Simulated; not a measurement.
# Charge state +3 of Ga_i (8-fold void) in ZnGa2S4 (P-42m), part 2 of 2

Aim: the structure, spin and electronic states of Ga_i (8-fold void) in ZnGa2S4 (P-42m) with charge +3. The model is a cell of 56 host atoms with 1 Ga put in.

Plane-wave PAW DFT, PBEsol; relaxation and single points of a defect supercell at fixed charge in a uniform background.

So far: The structure; Relaxing the atoms, PBEsol.

### 3. Single point

Level of this step: plane-wave PAW DFT, PBEsol; single point of a charged defect supercell on the structure relaxed with PBEsol.

This run also reports how far each state near the gap is spread.

The input, qp3.point/input.yaml:

```yaml
crystal:
  checkpoint: "../qp3.relax.run"
  host: checkpoint
total_charge: 3
basis:
  ecutwfc: 420
  xc_grid: 2
hamiltonian:
  xc: pbesol
kpoints:
  mp_grid: { grid: [1, 1, 1], shift: [0.25, 0.25, 0.25] }
scf:
  occupations: { method: fixed }
  max_iter: 60
output:
  forces: true
  eigenvalues: true
  charged_corrections:
    epsilon: [6.37, 6.37, 6.3]
    static_epsilon: [9.81, 9.81, 9.2]
    defect_position: [0.0, 1.0, 0.25]
  eigenstates: { localisation: true }
  populations: true
  band_densities: [{ bands: [v1, v1] }, { bands: [c1, c1] }]
  write_density: true
  write_potential: true
  volumetric_format: npy
checkpoint:
  read: "../qp3.relax.run"
  write: "../qp3.point.run"
  compress: false
  write_wavefunctions: false
  write_every: 100000
```

On the command line:

```console
> dft run input.yaml --threads 4 --pin off --max-ram 6594MiB --backend cpu --events-out ev --progress --plain --runs-dir out
```

Numbers of over 12 decimals in the logs are rounded to 6 here.

Log:

```text
[...]
crystal.checkpoint: the structure is that of <dir>, a `relax` run, at its step 7: its result, under pbesol at a charge of 3 e; 57 atoms read, 0 with a starting moment; crystal.structure_sha256 for this input is
[...]
Crystal: 57 atoms, lattice volume = 1133.260 Å³
Basis set: ecut = 420 eV, 22207 PW (Γ), exchange–correlation on 144×144×144 points (8 copies of the dense FFT grid, shifted against one another)
Bands: 310, of which v1, the nominal top of the filled ones, is band 253 counted from 1 (252 counted from 0)
Symmetry: 1 space group operations
[...]
k-points: 1
[...]
Stability of the state it starts from, as read at its close in the unpolarized treatment: not read negative (Ritz values of 1 − χ₀K, real part plus size of imaginary part, from 1.1 to 1.2, by its mixing steps under no symmetry)
[...]
SCF iter   1: F=—  HF=-118259.751964 eV  |F-HF|=—  |Δ(HF+E_count)|=         —  Δρ=2.19e-6  dr2=4.62e-8  ethr=4.05e-11  ⟨swp⟩=3.0  Hψ=763  notcnv=0
[...]
SCF iter   2: F=-118259.751964 eV  HF=-118259.751964 eV  |F-HF|=4.37e-11  |Δ(HF+E_count)|=   2.03e-8  Δρ=9.45e-7  dr2=1.18e-8  ethr=9.13e-12  ⟨swp⟩=7.0  Hψ=1827  notcnv=0
SCF 1 converged in 2 iterations: F = -118259.751964 eV  dr2 = 1.18e-8
[...]
SCF converged after 2 iterations
Free energy (F): -118259.751964 eV
[...]
Internal energy: -118259.751964 eV  (E = F + TS)
E sigma→0 (E₀):  -118259.751964 eV
Fermi energy:    5.913349 eV
[...]
--- Forces (eV/Å), atoms counted from 1 ---
  atom   1  Zn     0.00582601     0.00819331     0.00268520
  atom   2  Ga    -0.00077205    -0.00414525    -0.00083051
  atom   3  Ga    -0.00547515    -0.00038022    -0.00233415
  [... 1 atom left out ...]
  atom   5  S     -0.00514642    -0.00835534     0.00156793
  [... 10 atoms left out ...]
  atom  16  Ga     0.00103591     0.00574046     0.00343168
  [... 3 atoms left out ...]
  atom  20  S     -0.00446560     0.00259714    -0.01078448
  [... 10 atoms left out ...]
  atom  31  Ga    -0.00096278    -0.00398567    -0.00025553
  [... 3 atoms left out ...]
  atom  35  S      0.00435449    -0.00067769    -0.01057836
  [... 10 atoms left out ...]
  atom  46  S     -0.00107992    -0.00051288     0.00386604
  [... 10 atoms left out ...]
  atom  57  Ga     0.00498073     0.00537268     0.00256733
  max |Σ_I F_I| component: 2.22e-5 eV/Å
[...]
F Makov-Payne    = n/a  (the rows are of the electrons' constant alone; dft place-levels tells what screens the charge)
[...]
--- Band table (eV) ---
[...]
--- Löwdin populations: 57 sites ---
  site symbol       q [e]
     0     Zn     10.7047
     1     Ga     12.6781
     2     Ga     12.6780
  [... 1 atom left out ...]
     4      S      6.1694
  [... 10 atoms left out ...]
    15     Ga     12.6726
  [... 3 atoms left out ...]
    19      S      6.1660
  [... 10 atoms left out ...]
    30     Ga     12.6727
  [... 3 atoms left out ...]
    34      S      6.1661
  [... 10 atoms left out ...]
    45      S      6.1709
  [... 10 atoms left out ...]
    56     Ga     12.7594
  spilling = 0.006372 (of n_electrons = 506.000000)
--- Band densities, each state counted as filled ---
  window                                       electrons  max residual (eV)  cut levels
  bands: [v1, v1]                               2.000000             1.7e-9           0
  bands: [c1, c1]                               2.000000             5.2e-5           0
```

The job ended after 12 s (4 threads of Intel Xeon Platinum 8488C (Sapphire Rapids), shared host; peak memory 2.1 GiB).

States next to the filling edge at the first k-point, on the run's own zero (eigenstates.tsv). The participation number counts the atoms that a state is spread over, of 57; bands count from 0.

```
spin  band  energy (eV)  occupation  participation  largest share on  share
both   247        5.520        2.00           15.9                S7   0.12
both   248        5.578        2.00            8.6               S54   0.31
both   249        5.607        2.00           17.8               S26   0.13
both   250        5.726        2.00           34.2               S47   0.06
both   251        5.836        2.00            9.2               S28   0.20
both   252        5.913        2.00            9.5               S56   0.16
both   253        8.127        0.00           26.4              Ga16   0.07
both   254        8.475        0.00           31.1               Ga2   0.07
both   255        8.751        0.00           35.3              Ga31   0.06
both   256        8.884        0.00           37.7               Ga2   0.06
both   257        8.904        0.00           39.1              Ga57   0.08
```

Under PBEsol at one point at (¼, ¼, ¼), the highest filled state is spread over 10 of 57 atoms, and the lowest empty one, 2.21 eV above it, is spread over 26 of 57 atoms.

Valence electrons by atom (Löwdin), nearest atoms first, with the excess over far atoms of the same element, which can also hold differences between inequivalent host sites (the log counts sites from 0):

```
atom  distance from the centre (Å)  electrons  excess
Ga57                          0.01     12.759   0.026
 S35                          2.27      6.166  -0.149
  S5                          2.27      6.169  -0.146
 S20                          2.28      6.166  -0.149
 S46                          2.29      6.171  -0.145
Ga31                          2.90     12.673  -0.061
Ga16                          2.91     12.673  -0.061
 Ga2                          2.91     12.678  -0.055
```

Smooth density of the highest filled band in the ac plane at fractional y = 1.000, through the centre, with atoms of Zn and Ga within 0.45 Å of it.

Ten steps, logarithmic in the rise over the least value, from '_' (0.00 × 1e-2 Å⁻³) to '@' (7.98 × 1e-2 Å⁻³), each cell a mean:
```
--..______________..--==--**@@%%==----::________________::
..________________::==++==--==--==++++--..________________
________________..--++**++==__::++****==::________________
________________..--++**++--__::==++**==--..______________
______________....--======::__..--======::....____________
____________::==--..::--::..____::::--::::====..__________
____________::--::__......______________..----..__________
__________________________________________________________
__________________..__________________....________________
__________________....________________....________________
..________________________..--::..______________________..
..________________________::**++..________________________
__________________________..==--__________________________
______________________....________....____________________
____________________......______......____________________
____________________......______......____________________
__________________________________....____________________
______________..::..____________________..::______________
________________..______________________....______________
__________________________________________________________
__________________________________________________________
________________________....__......______________________
______________________::--========--..____________________
..__________________..--==**@@%%++--::..__________________
```
Columns run along a (10.3 Å), rows up along c (10.6 Å). Atoms in or near the plane, at fractional coordinates: Zn at (0.00, 0.97), Ga at (0.28, 0.25), Zn at (0.00, 0.53), Ga at (0.25, 0.75), Zn at (0.50, 0.99), Ga at (0.72, 0.25), Zn at (0.50, 0.51), Ga at (0.75, 0.75), Ga at (0.00, 0.25).

Smooth density of the lowest empty band in the ac plane at fractional y = 1.000, through the centre, with atoms of Zn and Ga within 0.45 Å of it.

Ten even steps from '0' (-0.12 Å⁻³) to '9' (0.05 Å⁻³), each cell a mean:
```
77777777777777777777777777777
77777777777777777777777777777
77777777777777777777777777777
77777777777777777777777777777
77777777777777777777777777777
77777776777777777777777777777
77777777777777777777777777777
77777777777777777777777777777
77777777777777777777777777777
77777777777777777777777777777
77777777777777777777777777777
77777777777777777777777777777
77777777777777777777777777777
77777777777777777777777777777
77777777777777777777777777777
87777777777777777777778777778
89877888777777777777789877789
08877896477777777777538977795
48877897677777777777669987787
88777899877777777777899977788
77777788777777777777788877777
77777777777777777777777777777
77777777777777777777777777777
77777777777777777777777777777
```
Columns run along a (10.3 Å), rows up along c (10.6 Å). Atoms in or near the plane, at fractional coordinates: Zn at (0.00, 0.97), Ga at (0.28, 0.25), Zn at (0.00, 0.53), Ga at (0.25, 0.75), Zn at (0.50, 0.99), Ga at (0.72, 0.25), Zn at (0.50, 0.51), Ga at (0.75, 0.75), Ga at (0.00, 0.25).

Electrostatic potential energy in the ac plane at fractional y = 1.000, through the centre, with atoms of Zn and Ga within 0.45 Å of it. With pseudopotentials it is smooth inside the atoms' cores, unlike the true potential.

Values in eV, 13 rows by 16 columns, each cell a mean:
```
-28  -7   9  11  11  10   4 -20 -23  -2   9  11  11  10   2 -25
  0   7   8   7   6   8   9   7   7   9   9   7   6   8   8   2
 11  10   5 -11 -14  -3   9  11  11  10   3 -12 -13   0   9  11
 11  10   3 -14 -16  -6   9  11  11  10   1 -15 -16  -3   9  11
  5   8   8   4   2   7   9   9   9   9   8   3   2   7   9   6
-25  -3   9  10  10  10   6 -13 -17   1   9  10  10  10   3 -21
-24  -3   9  11  11  10   2 -25 -28  -6   9  11  11  10   3 -20
  4   7   9  10   9   9   8   2  -1   7   9   9  10   9   8   5
 -5   4   7   2  -5  -1   8  10  10   9   3  -5  -1   6   6  -3
-17  -7   5 -11 -16 -15   3  10  11   7 -10 -16 -15   2  -1 -17
-10   1   6  -1 -11  -6   7  10  11   9  -1 -11  -6   5   4  -8
  6   7   8   9   8   8   8   6   5   8   8   8   9   9   8   6
-19   0   9  11  11  10   3 -21 -25  -3   9  11  11  10   5 -14
```
Columns run along a (10.3 Å; values clipped at the 3rd and 97th percentile), rows up along c (10.6 Å). Atoms in or near the plane, at fractional coordinates: Zn at (0.00, 0.97), Ga at (0.28, 0.25), Zn at (0.00, 0.53), Ga at (0.25, 0.75), Zn at (0.50, 0.99), Ga at (0.72, 0.25), Zn at (0.50, 0.51), Ga at (0.75, 0.75), Ga at (0.00, 0.25).

### 4. A variation

The first relaxation is repeated from another random start, with a change in its input.

The input, qp3.try2/input.yaml:

```yaml
crystal:
  lattice:
    - [5.15790127, 0.0, 0.0]
    - [0.0, 5.15790127, 0.0]
    - [0.0, 0.0, 5.32468089]
  atoms:
    - { symbol: Zn, position: [0.0, 0.0, 0.0] }
    - { symbol: Ga, position: [0.0, 0.5, 0.5] }
    - { symbol: Ga, position: [0.5, 0.0, 0.5] }
    - { symbol: S, position: [0.73454701, 0.73454701, 0.24007607] }
    - { symbol: S, position: [0.26545299, 0.26545299, 0.24007607] }
    - { symbol: S, position: [0.26545299, 0.73454701, 0.75992393] }
    - { symbol: S, position: [0.73454701, 0.26545299, 0.75992393] }
  supercell: [2, 2, 2]
  defects: [{ interstitial: { symbol: Ga, position: [0.0, 1.0, 0.25] } }]
total_charge: 3
basis:
  ecutwfc: 420
  xc_grid: 2
hamiltonian:
  xc: pbesol
kpoints:
  mp_grid: { grid: [1, 1, 1], shift: [0.25, 0.25, 0.25] }
scf:
  occupations: { method: fermi_dirac, width: 0.3 }
  max_iter: 60
output:
  forces: true
  charged_corrections:
    epsilon: [6.37, 6.37, 6.3]
    static_epsilon: [9.81, 9.81, 9.2]
    defect_position: [0.0, 1.0, 0.25]
relax:
  f_tol: 0.02
  max_steps: 40
  random_displacement: { amplitude: 0.05, seed: 8893 }
```

Log:

```text
[...]
band count auto-derived: 337 (N_el = 506.0; filled up to band 253; 310 by the electrons, moments and atoms)
[...]
Crystal: 57 atoms, lattice volume = 1133.260 Å³
Basis set: ecut = 420 eV, 22207 PW (Γ), exchange–correlation on 144×144×144 points (8 copies of the dense FFT grid, shifted against one another)
Bands: 337, of which v1, the nominal top of the filled ones, is band 253 counted from 1 (252 counted from 0)
Symmetry: 1 space group operations
k-points: 1
[...]
SCF iter   1: F=—  HF=-118258.324569 eV  |F-HF|=—  |Δ(HF+E_count)|=         —  Δρ=2.05e-2  dr2=4.95e0  ethr=1.77e-3  ⟨swp⟩=6.0  Hψ=1328  notcnv=0
[...]
SCF iter   9: F=-118256.528630 eV  HF=-118256.528630 eV  |F-HF|=1.55e-7  |Δ(HF+E_count)|=   5.14e-6  Δρ=7.50e-6  dr2=6.03e-7  ethr=1.79e-9  ⟨swp⟩=4.0  Hψ=896  notcnv=0
SCF 1 converged in 9 iterations: F = -118256.528630 eV  dr2 = 6.03e-7
[...]
relax step   1: F+E_penalty+E_count = -118256.52862983 eV  Δ(F+E_penalty+E_count) = +0.000e0 eV  max|allowed force component| = 3.629e0 eV/Å  Δτ_max = 0.0000 Å  (9 SCF iters, dr2 threshold 1.00e-5 eV, accepted)
[...]
relax step   2: F+E_penalty+E_count = -118258.92470545 eV  Δ(F+E_penalty+E_count) = -2.396e0 eV  max|allowed force component| = 1.635e0 eV/Å  Δτ_max = 0.1976 Å  (6 SCF iters, dr2 threshold 1.00e-4 eV, accepted)
[...]
relax step   5: F+E_penalty+E_count = -118259.83160257 eV  Δ(F+E_penalty+E_count) = -4.629e-2 eV  max|allowed force component| = 7.554e-2 eV/Å  Δτ_max = 0.0388 Å  (8 SCF iters, accepted)
[...]
atom   3  Ga     0.00133598     0.00112293    -0.00104983
  [... 1 atom left out ...]
  atom   5  S     -0.00192663     0.00034361     0.00246142
  [... 2 atoms left out ...]
  atom   8  Zn     0.00493491     0.00607771     0.00700766
  [... 7 atoms left out ...]
  atom  16  Ga    -0.00318376     0.00242914    -0.00330996
  [... 3 atoms left out ...]
  atom  20  S     -0.00445085     0.00621001    -0.00633559
  [... 10 atoms left out ...]
  atom  31  Ga     0.00213801    -0.00106532    -0.00096076
  [... 3 atoms left out ...]
  atom  35  S      0.00048507     0.00341174     0.00181223
  [... 10 atoms left out ...]
  atom  46  S     -0.00618274    -0.00333729    -0.00208794
  [... 10 atoms left out ...]
  atom  57  Ga    -0.00637396    -0.00492759    -0.00668126
  max |Σ_I F_I| component: 8.65e-5 eV/Å
[...]
--- Band table (eV) ---
[...]
--- Relaxed structure (8 steps of the walk, 6 accepted, 0 SCFs on fresh bases) ---
  F+E_penalty+E_count = -118259.83571537 eV   max|allowed force component| = 1.399e-2 eV/Å
  atoms:
    - { symbol: Zn, position: [0.002046, 0.001696, -0.027709] }
    - { symbol: Ga, position: [0.000430, 0.282809, 0.250755] }
    - { symbol: Ga, position: [0.282997, 0.000109, 0.250765] }
    [... 1 atom left out ...]
    - { symbol: S, position: [0.128928, 0.128599, 0.128492] }
    [... 2 atoms left out ...]
    - { symbol: Zn, position: [0.000209, 0.000146, 0.530396] }
    [... 7 atoms left out ...]
    - { symbol: Ga, position: [0.000564, 0.718898, 0.250767] }
    [... 3 atoms left out ...]
    - { symbol: S, position: [0.128332, 0.872456, 0.373032] }
    [... 10 atoms left out ...]
    - { symbol: Ga, position: [0.719108, 1.1058561704381848e-5, 0.250674] }
    [... 3 atoms left out ...]
    - { symbol: S, position: [0.872784, 0.127887, 0.372767] }
    [... 10 atoms left out ...]
    - { symbol: S, position: [0.871926, 0.871501, 0.127665] }
    [... 10 atoms left out ...]
    - { symbol: Ga, position: [0.000441, 1.0242220093225347e-5, 0.249918] }
[key lines of the parts left out:]
SCF converged after 6 iterations
Free energy (F): -118259.835715 eV
Fermi energy:    7.163411 eV
```

It took 84 s on 4 threads; peak memory 2.3 GiB; 5.3 min of CPU time.

The run converged with other settings, drawn as a test and not checked for convergence; the results below rest on the first set.

What was changed: wide smearing.

Its energy stands 0.084 eV below that of the sound run, in free energy, which holds the smearing's entropy term.

From the caveats of place-levels on the PBEsol run of this state at one point at (¼, ¼, ¼), each cut to its opening words:

- charge +3: how wide its charge is, is not read beside other atoms or cores, and a band state would take no correction
- charge +3: its alignment with the host at atomic sites is doubtful: the mean over the far sites moves by -0.0567 eV from their farther parts to their nearer, more than [...]

### 5. Summary of results

| Item | Value |
| --- | --- |
| charge | +3 |
| total moment | none, the run has no spin polarisation |
| energy gained in the first finished relaxation of this state as set up | 3.79 eV, from the start as set up |
| largest displacement from the places given at the start | 0.34 Å |
| neighbours of Ga57 | S 2.28, S 2.28, S 2.28, S 2.28, Ga 2.90, Ga 2.90, Ga 2.92, Ga 2.92, Zn 2.96 Å |
| correction by place-levels, image charge and alignment (PBEsol) | 2.37 eV |
| highest filled state at the first k-point | spread over 10 of 57 atoms |
| lowest empty state at the first k-point | 2.21 eV above it, spread over 26 of 57 atoms |

What this shows: At charge +3 the cell relaxes by 3.79 eV from its start (a figure that depends in part on that start) in its first finished relaxation; after the last one (PBEsol) atoms stand up to 0.34 Å from the places given at the start; at the first k-point the highest filled state is spread over 10 of 57 atoms and the lowest empty one lies 2.21 eV above it. place-levels (PBEsol) holds charge +3 at 0 μB, and puts (+3/+2) at 1.27 eV (no change of the lowest state) above the valence top, with a gap of 2.02 eV. The energy fell by 3.787 eV from the randomly displaced start; against the sites as typed, Ga3 ends farthest off, by 0.34 Å, once the mean shift is taken out. Limits: one k-point off the zone centre stands for the whole zone; PBEsol makes the gap too small and tends to spread out bound carriers.

[Logs are printed without paths, hosts, clocks, repeated set-up lines and the standing remarks that a program may print on its own settings, such as how far it seeks lower states.]

[Hosts, paths, dates, database ids (printed as entryN), source tags and the programs' standing remarks are cut or masked in the printed files.]

[A defect's name tells the site on which it was built; relaxed atoms can leave that site.]

[For some hosts the program warned that the k-mesh of the response run may be too coarse for force constants and the static dielectric constant; such warnings are not shown here.]
